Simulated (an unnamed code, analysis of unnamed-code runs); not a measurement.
# SrCl2 (Fm-3m): V_Cl, q = +1

Wanted: the geometry of V_Cl at charge +1 in SrCl2 (Fm-3m), and the states that it brings. We take a cell of 48 host atoms with 1 Cl taken out.

Program: the unnamed code. Level of theory: plane-wave PAW DFT, PBE; relaxation and single points of a defect supercell at fixed charge in a uniform background. Results are calculated unless marked as measured.

## 1. The starting structure

The cell holds 47 atoms: 16 Sr and 31 Cl. Cell: a = 12.192 Å, b = 12.192 Å, c = 12.192 Å, α = 109.5°, β = 109.5°, γ = 109.5°. It derives from SrCl2 (space group Fm-3m). Nearest the centre at fractional (0.500, 0.500, 0.250): Sr10 at 3.05 Å, Sr7 at 3.05 Å, Sr16 at 3.05 Å, Sr11 at 3.05 Å, Cl37 at 3.52 Å, Cl41 at 3.52 Å, Cl38 at 3.52 Å, Cl43 at 3.52 Å. The cell carries charge +1.

Known beforehand: the electronic dielectric constant, 2.88, and the static one, 8.52, computed on the host (DFPT, PBE).

The cell's shortest repeat is 12.2 Å.

## 2. Relaxation, PBE

Each atom starts 0.05 Å or so off its site in a random direction: a symmetric start keeps its symmetry, and would miss off-centre moves and Jahn–Teller distortions. Forces are taken at the zone centre alone. The cell holds 1 electron fewer than the neutral one, with a uniform background that keeps it neutral on the whole.

qp1.relax_smeared/input.yaml reads:

```yaml
crystal:
  lattice:
    - [-7.03877267, 7.03877267, 7.03877267]
    - [7.03877267, -7.03877267, 7.03877267]
    - [7.03877267, 7.03877267, -7.03877267]
  atoms:
    - { symbol: Sr, position: [0.0, 0.0, 0.0] }
    - { symbol: Sr, position: [0.0, 0.25, 0.75] }
    - { symbol: Sr, position: [0.0, 0.5, 0.5] }
    - { symbol: Sr, position: [0.0, 0.75, 0.25] }
    - { symbol: Sr, position: [0.25, 0.0, 0.75] }
    - { symbol: Sr, position: [0.25, 0.25, 0.5] }
    - { symbol: Sr, position: [0.25, 0.5, 0.25] }
    - { symbol: Sr, position: [0.25, 0.75, 0.0] }
    - { symbol: Sr, position: [0.5, 0.0, 0.5] }
    - { symbol: Sr, position: [0.5, 0.25, 0.25] }
    - { symbol: Sr, position: [0.5, 0.5, 0.0] }
    - { symbol: Sr, position: [0.5, 0.75, 0.75] }
    - { symbol: Sr, position: [0.75, 0.0, 0.25] }
    - { symbol: Sr, position: [0.75, 0.25, 0.0] }
    - { symbol: Sr, position: [0.75, 0.5, 0.75] }
    - { symbol: Sr, position: [0.75, 0.75, 0.5] }
    - { symbol: Cl, position: [0.0, 0.0, 0.25] }
    - { symbol: Cl, position: [0.0, 0.25, 0.0] }
    - { symbol: Cl, position: [0.0, 0.5, 0.75] }
    - { symbol: Cl, position: [0.0, 0.75, 0.5] }
    - { symbol: Cl, position: [0.25, 0.0, 0.0] }
    - { symbol: Cl, position: [0.25, 0.25, 0.75] }
    - { symbol: Cl, position: [0.25, 0.5, 0.5] }
    - { symbol: Cl, position: [0.25, 0.75, 0.25] }
    - { symbol: Cl, position: [0.5, 0.0, 0.75] }
    - { symbol: Cl, position: [0.5, 0.25, 0.5] }
    - { symbol: Cl, position: [0.5, 0.5, 0.25] }
    - { symbol: Cl, position: [0.5, 0.75, 0.0] }
    - { symbol: Cl, position: [0.75, 0.0, 0.5] }
    - { symbol: Cl, position: [0.75, 0.25, 0.25] }
    - { symbol: Cl, position: [0.75, 0.5, 0.0] }
    - { symbol: Cl, position: [0.75, 0.75, 0.75] }
    - { symbol: Cl, position: [0.0, 0.0, 0.75] }
    - { symbol: Cl, position: [0.0, 0.25, 0.5] }
    - { symbol: Cl, position: [0.0, 0.5, 0.25] }
    - { symbol: Cl, position: [0.0, 0.75, 0.0] }
    - { symbol: Cl, position: [0.25, 0.0, 0.5] }
    - { symbol: Cl, position: [0.25, 0.25, 0.25] }
    - { symbol: Cl, position: [0.25, 0.5, 0.0] }
    - { symbol: Cl, position: [0.25, 0.75, 0.75] }
    - { symbol: Cl, position: [0.5, 0.0, 0.25] }
    - { symbol: Cl, position: [0.5, 0.25, 0.0] }
    - { symbol: Cl, position: [0.5, 0.5, 0.75] }
    - { symbol: Cl, position: [0.5, 0.75, 0.5] }
    - { symbol: Cl, position: [0.75, 0.0, 0.0] }
    - { symbol: Cl, position: [0.75, 0.25, 0.75] }
    - { symbol: Cl, position: [0.75, 0.5, 0.5] }
    - { symbol: Cl, position: [0.75, 0.75, 0.25] }
  supercell: [1, 1, 1]
  defects: [{ vacancy: 26 }]
total_charge: 1
basis:
  ecutwfc: 420
  xc_grid: 2
hamiltonian:
  xc: pbe
kpoints:
  mp_grid: { grid: [1, 1, 1] }
scf:
  occupations: { method: fermi_dirac, width: 0.01 }
  max_iter: 60
output:
  forces: true
  charged_corrections: { epsilon: 2.88, static_epsilon: 8.52 }
relax:
  f_tol: 0.01
  max_steps: 80
  random_displacement: { amplitude: 0.05, seed: 7 }
checkpoint:
  write: "../qp1.relax_smeared.run"
  compress: false
  write_wavefunctions: true
  write_every: 100000
```

The run is started by

```console
> dft run input.yaml --threads 4 --pin off --max-ram 7536MiB --backend cpu --events-out ev --progress --plain --runs-dir out
```

Numbers of over 12 decimals in the logs are rounded to 6 here.

What it wrote:

```text
[... repeated set-up lines and file paths are left out, and long positions are rounded to six places ...]
Engine: dft, x86_64-unknown-linux-gnu
Pseudopotentials: kind: paw
Pseudopotential: Sr, paw, valence charge 10, recommended cutoff 420 eV (normal), Sr.paw
Pseudopotential: Cl, paw, valence charge 7, recommended cutoff 420 eV (normal), Cl.paw
Functional definition: PBE
  parameter kappa = 0.804
  parameter beta = 0.066725
  exchange = pbe_x(kappa = kappa, mu = beta*pi^2/3)
  correlation = pbe_c(beta = beta)
Crystal: 47 atoms, lattice volume = 1394.925 Å³
Basis set: ecut = 420 eV, 27211 PW (Γ), exchange–correlation on 180×180×180 points (8 copies of the dense FFT grid, shifted against one another)
Bands: 235, of which v1, the nominal top of the filled ones, is band 188 counted from 1 (187 counted from 0)
Symmetry: 1 space group operations
k-points: 1
Non-local potential: Sr, projectors of the file, l = 0: 3, l = 1: 2, l = 2: 2
Non-local potential: Cl, projectors of the file, l = 0: 2, l = 1: 2, l = 2: 2
PAW form: soft (Blöchl's): semilocal exchange-correlation on the pseudo side does not see the compensation charge
PAW one-centre angular grid: Sr, 110 points (default); XC on 64 Gauss nodes
PAW one-centre angular grid: Cl, 110 points (default); XC on 64 Gauss nodes
Initial density: superposition of atomic densities (neutral atoms scaled as one to the charged cell's electrons: chi_scale 0, normalization atom), corrected by the library's trained network
Initial wavefunctions: pseudopotential atomic-orbital guess
Functional: x = pbe(κ = 0.804, μ = 0.219515), c = pbe(β = 0.066725)
SCF iter   1: F=—  HF=-90293.930358 eV  |F-HF|=—  |Δ(HF+E_count)|=         —  Δρ=2.53e-3  dr2=3.73e-1  ethr=1.77e-3  ⟨swp⟩=14.0  Hψ=1493  notcnv=0  defer=2
preconditioner: auto → Resta (q_TF=auto, 2.193 Å⁻¹)  ε∞=2.8  [insulator: Δε(μ)=3.703 eV  Ē_g=13.674 eV  σ=0.010 eV  W_gap=1.00  n_scr=248 (ndim 8)  ℏωp=18.4 eV  f_vac=0.093  D(μ)=0.00/eV (n_scr^D=0)  ε∞_Penn≈2.8]
SCF iter   2: F=—  HF=-90293.864446 eV  |F-HF|=—  |Δ(HF+E_count)|=   6.59e-2  Δρ=1.27e-3  dr2=1.18e-1  ethr=9.93e-5  ⟨swp⟩=3.0  Hψ=349  notcnv=0  defer=42
SCF iter   3: F=—  HF=-90293.853662 eV  |F-HF|=—  |Δ(HF+E_count)|=   1.08e-2  Δρ=5.16e-4  dr2=1.28e-2  ethr=3.15e-5  ⟨swp⟩=4.0  Hψ=377  notcnv=0  defer=42
SCF iter   4: F=—  HF=-90293.861458 eV  |F-HF|=—  |Δ(HF+E_count)|=   7.80e-3  Δρ=1.54e-4  dr2=6.96e-4  ethr=3.40e-6  ⟨swp⟩=4.0  Hψ=376  notcnv=0  defer=42
SCF iter   5: F=—  HF=-90293.864897 eV  |F-HF|=—  |Δ(HF+E_count)|=   3.44e-3  Δρ=4.52e-5  dr2=4.15e-5  ethr=1.85e-7  ⟨swp⟩=4.0  Hψ=418  notcnv=0  defer=42
SCF iter   6: F=—  HF=-90293.865082 eV  |F-HF|=—  |Δ(HF+E_count)|=   1.85e-4  Δρ=1.24e-5  dr2=3.40e-6  ethr=1.10e-8  ⟨swp⟩=3.0  Hψ=465  notcnv=0  defer=42
SCF iter   7: F=-90293.865092 eV  HF=-90293.865091 eV  |F-HF|=1.11e-6  |Δ(HF+E_count)|=   9.04e-6  Δρ=3.87e-6  dr2=2.78e-7  ethr=6.65e-10  ⟨swp⟩=5.0  Hψ=793  notcnv=0
SCF 1 converged in 7 iterations: F = -90293.865092 eV  dr2 = 2.78e-7
  greatest PAW one-centre occupation: 0.986 electrons in one spin orbital (limit 2), on the Sr atom at site 14 (counted from 0), in its partial waves of l = 0
relax step   1: F+E_penalty+E_count = -90293.86509212 eV  Δ(F+E_penalty+E_count) = +0.000e0 eV  max|allowed force component| = 7.714e-1 eV/Å  Δτ_max = 0.0000 Å  (7 SCF iters, dr2 threshold 2.50e-6 eV, accepted)
[... the SCF cycles and remarks between the steps are left out from here to the last step ...]
relax step   2: F+E_penalty+E_count = -90294.77994664 eV  Δ(F+E_penalty+E_count) = -9.149e-1 eV  max|allowed force component| = 3.381e-1 eV/Å  Δτ_max = 0.1949 Å  (6 SCF iters, dr2 threshold 3.72e-5 eV, accepted)
relax step   3: F+E_penalty+E_count = -90295.09273120 eV  Δ(F+E_penalty+E_count) = -3.128e-1 eV  max|allowed force component| = 5.278e-2 eV/Å  Δτ_max = 0.1841 Å  (6 SCF iters, dr2 threshold 7.14e-6 eV, accepted)
relax step   4: F+E_penalty+E_count = -90295.10047391 eV  Δ(F+E_penalty+E_count) = -7.743e-3 eV  max|allowed force component| = 1.813e-2 eV/Å  Δτ_max = 0.0458 Å  (6 SCF iters, dr2 threshold 1.74e-7 eV, accepted)
SCF iter   1: F=—  HF=-90295.100041 eV  |F-HF|=—  |Δ(HF+E_count)|=         —  Δρ=3.14e-4  dr2=2.66e-3  ethr=3.64e-6  ⟨swp⟩=7.0  Hψ=737  notcnv=0  defer=43
SCF iter   2: F=—  HF=-90295.099368 eV  |F-HF|=—  |Δ(HF+E_count)|=   6.73e-4  Δρ=1.38e-4  dr2=3.69e-4  ethr=7.07e-7  ⟨swp⟩=2.0  Hψ=425  notcnv=0  defer=43
SCF iter   3: F=—  HF=-90295.099245 eV  |F-HF|=—  |Δ(HF+E_count)|=   1.23e-4  Δρ=3.60e-5  dr2=1.51e-5  ethr=9.81e-8  ⟨swp⟩=2.0  Hψ=347  notcnv=0  defer=43
SCF iter   4: F=—  HF=-90295.101220 eV  |F-HF|=—  |Δ(HF+E_count)|=   1.97e-3  Δρ=5.41e-6  dr2=5.68e-7  ethr=4.01e-9  ⟨swp⟩=2.0  Hψ=356  notcnv=0  defer=43
SCF iter   5: F=-90295.101220 eV  HF=-90295.101220 eV  |F-HF|=1.14e-7  |Δ(HF+E_count)|=   5.28e-7  Δρ=1.77e-6  dr2=6.16e-8  ethr=2.66e-11  ⟨swp⟩=5.0  Hψ=848  notcnv=0
SCF 5 converged in 5 iterations: F = -90295.101220 eV  dr2 = 6.16e-8
relax step   5: F+E_penalty+E_count = -90295.10122022 eV  Δ(F+E_penalty+E_count) = -7.463e-4 eV  max|allowed force component| = 1.482e-3 eV/Å  Δτ_max = 0.0100 Å  (5 SCF iters, accepted)
NSCF: frozen V_eff on 1 k-points
the band table was solved once a step of the walk had ended and its energy, with any forces and stress, was formed, with the checks that follow a solve (1177 applications of the Hamiltonian). They found nothing against the state; [...]
SCF converged after 5 iterations
Free energy (F): -90295.101220 eV
Harris-Foulkes:  -90295.101220 eV  (|F-HF|=1.14e-7)
Internal energy: -90295.101220 eV  (E = F + TS)
E sigma→0 (E₀):  -90295.101220 eV
Fermi energy:    5.206899 eV
--- Per-component energies (eV) ---
  E_band       = -2481.997196
  E_kinetic    = 8910.565293
  E_local      = -19395.514861  (includes V_loc(G=0)·N_el)
  E_nonlocal   = 4109.196166
  E_hartree    = 5418.005106
  E_xc         = -6103.522527
  E_vxc        = -6386.923150  (∫ρ·V_xc dr)
  E_paw        = -63553.776421  (= ΣΔE_a)
  E_vpaw       = -555.336063  (= ΣTr[D̂ρ^β])
  E_aug_tail   = 0.002773  (compensation charges beyond the density's cutoff)
  E_ewald      = -19680.056750
  E_smearing   = -0.000000  (= −TS)
  E_closure    = 0.000000  (closes the sum)
  E_deformation_potential = 11.064769  (in the stress; not in F)
  Σ components = -90295.101220   (vs F -90295.101220, Δ=0.00e0)
--- Forces (eV/Å), atoms counted from 1 ---
  atom   1  Sr     0.00053607     0.00058513     0.00001515
  atom   2  Sr     0.00062273     0.00005429     0.00068728
  [... 4 atoms left out ...]
  atom   7  Sr     0.00127563    -0.00127323    -0.00123583
  [... 2 atoms left out ...]
  atom  10  Sr    -0.00130817     0.00128452    -0.00124897
  atom  11  Sr    -0.00137930    -0.00135985     0.00148184
  [... 4 atoms left out ...]
  atom  16  Sr     0.00134109     0.00132180     0.00142426
  [... 20 atoms left out ...]
  atom  37  Cl     0.00007374    -0.00003293    -0.00064479
  atom  38  Cl    -0.00013355    -0.00037863    -0.00013562
  [... 2 atoms left out ...]
  atom  41  Cl    -0.00027774    -0.00025882    -0.00020830
  [... 1 atom left out ...]
  atom  43  Cl     0.00036721    -0.00004591     0.00000381
  [... 2 atoms left out ...]
  atom  46  Cl     0.00011956     0.00073437    -0.00009148
  atom  47  Cl    -0.00008488    -0.00005197     0.00018375
  max |Σ_I F_I| component: 4.61e-6 eV/Å
--- Charged-cell corrections in eV (Makov–Payne, q = +1.000 e, ε = 8.520) ---
  F (periodic)     = -90295.101220  (uncorrected; the corrections below are reported, never added to it)
  E_corr1          = +0.218457  (monopole, q²α_M/2εL)
  F Makov-Payne    = -90294.882764  (F + E_corr1; no measured alignment; for a localised charge, not one spread in a band: unchecked)
  no potential alignment in this run, which stands beside a crystal: run the host's input off dft write-host-input, and read the two finished runs by dft place-levels (neither reads a slab, a wire or a sheet, whose cell leaves a vacuum)
--- Band table (eV) ---
  k-point 0: bands = ["-30.2022", "-30.2004", "-30.2003", "-30.2003", [... 227 left out ...] "10.0159", "10.0159", "10.0237", "10.0237"]
--- Relaxed structure (5 steps of the walk, 5 accepted, 0 SCFs on fresh bases) ---
  F+E_penalty+E_count = -90295.10122022 eV   max|allowed force component| = 1.482e-3 eV/Å
  atoms:
    - { symbol: Sr, position: [0.003303, 0.004088, 0.004352] }
    - { symbol: Sr, position: [0.003289, 0.254628, 0.753807] }
    [... 4 atoms left out ...]
    - { symbol: Sr, position: [0.227015, 0.499973, 0.249696] }
    [... 2 atoms left out ...]
    - { symbol: Sr, position: [0.499194, 0.227796, 0.249687] }
    - { symbol: Sr, position: [0.499196, 0.499974, -0.022455] }
    [... 4 atoms left out ...]
    - { symbol: Sr, position: [0.771347, 0.772131, 0.521854] }
    [... 20 atoms left out ...]
    - { symbol: Cl, position: [0.270099, 0.270874, 0.249695] }
    - { symbol: Cl, position: [0.270077, 0.500000, 0.020589] }
    [... 2 atoms left out ...]
    - { symbol: Cl, position: [0.499243, 0.270863, 0.020592] }
    [... 1 atom left out ...]
    - { symbol: Cl, position: [0.499188, 0.729082, 0.478812] }
    [... 2 atoms left out ...]
    - { symbol: Cl, position: [0.728285, 0.499968, 0.478767] }
    - { symbol: Cl, position: [0.728334, 0.729114, 0.249709] }
```

Wall time 16 s (4 threads of Intel Xeon 6975P-C (Granite Rapids), shared host); peak memory 1.6 GiB.

Step by step:

| step | energy less that of the first step (eV) | largest force component (eV/Å) |
| --- | --- | --- |
| 1 | 0.0000 | 0.7714 |
| 2 | -0.9149 | 0.3381 |
| 3 | -1.2276 | 0.0528 |
| 4 | -1.2354 | 0.0181 |
| 5 | -1.2361 | 0.0015 |

The atoms that moved most (Å, from the sites as typed, ahead of the random displacement, the mean shift of all atoms taken out):

| atom | dx | dy | dz | length |
| --- | --- | --- | --- | --- |
| Cl46 | 0.000 | -0.294 | 0.000 | 0.294 |
| Cl37 | 0.000 | 0.000 | 0.294 | 0.294 |
| Cl43 | -0.294 | 0.000 | 0.000 | 0.294 |
| Cl38 | 0.000 | 0.294 | 0.000 | 0.294 |
| Cl41 | 0.294 | 0.000 | 0.000 | 0.294 |
| Cl47 | 0.000 | 0.000 | -0.294 | 0.294 |
| Sr7 | 0.156 | -0.156 | -0.156 | 0.270 |
| Sr10 | -0.156 | 0.156 | -0.156 | 0.270 |

The largest force component ends at 0.0015 eV/Å, within the tolerance of 0.01 eV/Å. The energy fell by 1.24 eV, counted from the randomly displaced start.

Neighbours of the ideal centre at the end:

| atom | distance (Å) |
| --- | --- |
| Cl46 | 3.217 |
| Cl47 | 3.222 |
| Cl41 | 3.222 |
| Cl43 | 3.229 |
| Cl37 | 3.229 |
| Cl38 | 3.233 |
| Sr16 | 3.313 |
| Sr10 | 3.314 |
| Sr11 | 3.318 |
| Sr7 | 3.327 |

(Part 1 of 2 ends here.)

[Logs are printed without paths, hosts, clocks, repeated set-up lines and the standing remarks that a program may print on its own settings, such as how far it seeks lower states.]

[Hosts, paths, dates, database ids (printed as entryN), source tags and the programs' standing remarks are cut or masked in the printed files.]

[A defect's name tells the site on which it was built; relaxed atoms can leave that site.]

[For some hosts the program warned that the k-mesh of the response run may be too coarse for force constants and the static dielectric constant; such warnings are not shown here.]
